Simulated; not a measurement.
# ZnSe (Stilleite, F-43m): from the cell to its phonons, part 3 of 3

Wanted: phonon frequencies of ZnSe (Stilleite, F-43m) and what follows from them.

DFT LDA, scalar-relativistic, plane waves, norm-conserving pseudopotentials.

So far. Step 3 (Relaxing to small forces for the phonons): The forces vanish by symmetry and the pressure is -0.002 GPa, within the tolerances set. The cell now holds 21.56 Å³/atom. Step 4 (Modes at Γ): Before it was imposed, the acoustic sum rule was missed by 4.1e-4 eV/Å² and the charge sum rule by 1.9e-4 e. Small misses are needed for a sound result but don't prove that mesh and cutoff are converged. The lowest optical mode is real, 219 cm⁻¹. The relaxed cell has a = 5.567 Å (conventional setting).

## Step 5: The dispersion (continued)

The partial phonon density of states has structure finer than the step of the table below, so its rows give means over 10 cm⁻¹, whole bins alone (the curve runs from -10 to 270 cm⁻¹). Peaks (cm⁻¹: height): Se 71.1: 0.0295, 221.0: 0.116, 233.3: 0.0633; Zn 71.1: 0.0387, 166.3: 0.0150, 221.0: 0.105, 233.3: 0.0396.

Phonopy on the run's constants, 17x17x17 mesh, Gaussian sigma 2.0 cm-1. Interpolated from a 4×4×4 q mesh. Partial phonon density of states against wavenumber; means over each step; values in 1/cm⁻¹/cell:

```csv
wavenumber (cm⁻¹),Se,Zn
0,3.1e-5,2.8e-5
10,2.2e-4,1.8e-4
20,6.3e-4,5.5e-4
30,0.00183,0.00161
40,0.00355,0.00331
50,0.00864,0.00865
60,0.0179,0.0198
70,0.0256,0.0328
80,0.0174,0.0249
90,0.0140,0.0217
100,0.00213,0.00259
110,0.00164,0.00147
120,0.00242,0.00223
130,0.00315,0.00299
140,0.00418,0.00409
150,0.00588,0.00598
160,0.00940,0.0100
170,0.0114,0.0122
180,0.00573,0.00480
190,0.00381,0.00280
200,0.00802,0.00912
210,0.0145,0.0152
220,0.0749,0.0680
230,0.0411,0.0270
240,0.0194,0.0148
250,0.00284,0.00329
260,4.5e-5,5.3e-5
```

Second derivatives of the energy by pair, one row for each kind of neighbour of each atom listed. Each entry sums the pair over the periodic images of the supercell that the q mesh stands for, and in a polar crystal it holds the long-range dipole part too. Force constants by pair, by row:

```csv
atom,neighbour,distance (Å),third of the trace (eV/Å²),along the pair's line (eV/Å²)
Zn1,itself,0,6.899,–
Zn1,Se,2.41,-1.702,-4.513
Zn1,Zn,3.936,0.0056,-0.4209
Zn1,Se,4.616,-0.0083,0.0852
Zn1,Zn,5.567,-0.0117,-0.056
Zn1,Se,6.066,0.0291,0.15
Zn1,Zn,6.818,-0.0206,-0.0702
Zn1,Se,7.231,0.0075,0.0255
Zn1,Se,7.231,0.0022,0.0204
Se2,itself,0,9.415,–
Se2,Zn,2.41,-1.702,-4.513
Se2,Se,3.936,-0.2148,-0.7136
Se2,Zn,4.616,-0.0083,0.0852
Se2,Se,5.567,0.0015,-0.0257
Se2,Zn,6.066,0.0291,0.15
Se2,Se,6.818,-0.0072,-0.0327
Se2,Zn,7.231,0.0075,0.0255
Se2,Zn,7.231,0.0022,0.0204
```

Harmonic thermodynamic functions per atom, from the density of states. Interpolated from a 4×4×4 q mesh. Thermodynamic functions, by row:

```csv
T (K),F_vib (meV/atom),S (J/mol-atom/K),C_V (J/mol-atom/K)
0,29.79,0,0
50,29.03,4.554,7.92
100,24.53,12.8,16.09
200,3.84,26.26,22
300,-28.45,35.53,23.55
400,-68.99,42.4,24.14
500,-115.8,47.82,24.43
600,-167.8,52.29,24.58
700,-224,56.08,24.68
800,-283.9,59.38,24.74
900,-346.9,62.3,24.78
1000,-412.9,64.91,24.81
```

Harmonic mean-square displacement, third of the trace. Interpolated from a 4×4×4 q mesh. Mean square displacements, by row:

```csv
T (K),Zn1 U_eq (Å²),Se2 U_eq (Å²)
0,0.00227,0.00174
100,0.00455,0.00349
300,0.01216,0.00923
600,0.02401,0.01821
```

Symmetry leaves 8 wavevectors to solve. The lowest mode among them, the acoustic zeros apart, lies at q = (0, 0, 0.25) and is real, 44.0 cm⁻¹.

## Step 6: Isotope substitution, element Se, natural mass 78.971 amu

An isotope changes the mass and not the force constants, so no new electronic calculation is needed; the shifts show which modes move this element.

The same force constants with the mass of Se changed from 78.971 to 81.917 u (phonopy, no LO-TO term). Both lists are sorted by frequency; levels can cross, so a row need not hold one and the same mode. Modes under 3 cm⁻¹ are left out. Isotope shifts, by row:

```csv
q,rank,natural mass (cm⁻¹),changed mass (cm⁻¹)
0 0 0,4,218.6,216.8
0 0 0,5,218.6,216.8
0 0 0,6,218.6,216.8
0 0 0.25,1,43.97,43.56
0 0 0.25,2,43.97,43.56
0 0 0.25,3,115.7,114.6
0 0 0.25,4,219,217.1
0 0 0.25,5,219,217.1
0 0 0.25,6,242.7,240.6
0 0 -0.5,1,53.95,53.46
0 0 -0.5,2,53.95,53.46
0 0 -0.5,3,175.1,173.7
0 0 -0.5,4,220.7,218.7
0 0 -0.5,5,220.7,218.7
0 0 -0.5,6,221.1,218.7
0 0.25 0.25,1,61.06,60.54
0 0.25 0.25,2,61.06,60.54
0 0.25 0.25,3,118.5,117.3
0 0.25 0.25,4,219.5,217.3
0 0.25 0.25,5,219.5,217.3
0 0.25 0.25,6,243.7,241.7
```

A mode of this element alone would shift by -1.81 %. The highest zone-centre frequency without the field goes from 218.6 to 216.8 cm⁻¹ (-0.8 %). The product of the frequency ratios over all optical modes at Γ is 0.976; the product rule, (m/m′)^(3k/2) (M′/M)^(3/2) with k = 1 such atoms and M the mass of the cell, gives 0.976.

## Step 7: Isotope substitution, element Zn, natural mass 65.38 amu

The same for Zn, from 65.38 to 67.92 u.

A mode of this element alone would shift by -1.89 %. The highest zone-centre frequency without the field goes from 218.6 to 216.4 cm⁻¹ (-1.0 %). The product of the frequency ratios over all optical modes at Γ is 0.969; the product rule, (m/m′)^(3k/2) (M′/M)^(3/2) with k = 1 such atoms and M the mass of the cell, gives 0.969.

## Step 8: Outcome

| Property | Result |
| --- | --- |
| space group after relaxation (within 0.01 Å) | F-43m |
| volume per atom | 21.6 Å³ |
| gap on the k-mesh | 1.25 eV |
| highest optical mode at the zone centre (no LO-TO term) | 219 cm⁻¹ |
| top of the zone-centre spectrum with the field | 253 cm⁻¹ |
| lowest optical zone-centre mode | 219 cm⁻¹ |
| mean high-frequency dielectric constant | 7.52 |
| mean static dielectric constant | 10.1 |
| largest Born charge (third of the trace) | 1.97 e |
| lowest mode on the q mesh (acoustic modes at Γ apart) | 44.0 cm⁻¹ |
| highest frequency on the path or at a solved wavevector | 253 cm⁻¹ |
| zero-point energy per atom | 29.8 meV |
| heat capacity at 300 K | 23.6 J/(mol atoms K) |
| vibrational entropy at 300 K | 35.5 J/(mol atoms K) |
| Debye temperature (second moment) | 325 K |
| imaginary modes on the 4×4×4 q mesh | none |

The structure is a minimum as far as tested: no mode is imaginary at the 8 irreducible wavevectors of the 4×4×4 mesh, and the softest away from the acoustic zeros lies at 44 cm⁻¹. Without the field, the optical modes at Γ form one degenerate level at 219 cm⁻¹. With the macroscopic field of the longitudinal modes the top of the zone-centre spectrum lies at 253 cm⁻¹, against 219 cm⁻¹ without it. Lattice motion raises the mean dielectric constant from 7.523 to 10.11. The strongest infrared line is at 219 cm⁻¹. Averaged over orientations, the strongest Raman line at 532 nm and 300 K is at 219 cm⁻¹, among the modes without the field; their longitudinal partners can be Raman active too. The tensors are the static, non-resonant ones, while 532 nm light (2.33 eV) lies above the computed gap. With the field response the log warns that the k mesh is coarse for the force constants too, so the frequencies may not be converged. The program warns that the interpolation holds no quadrupole term, so branches close to Γ can be off in this crystal. These are harmonic frequencies at zero temperature: anharmonic shifts, linewidths and thermal expansion are left out.

Measured cost: 11 min on 4 threads of Arm Neoverse N1, shared host (DFPT phonons, LDA, ZnSe, 2 atoms, k-mesh 8×8×8, cutoff 1170.1 eV, q-mesh 4×4×4).

[Logs are printed without paths, hosts, clocks, repeated set-up lines and the standing remarks that a program may print on its own settings, such as how far it seeks lower states.]

[Hosts, paths, dates, database ids (printed as entryN), source tags and the programs' standing remarks are cut or masked in the printed files.]
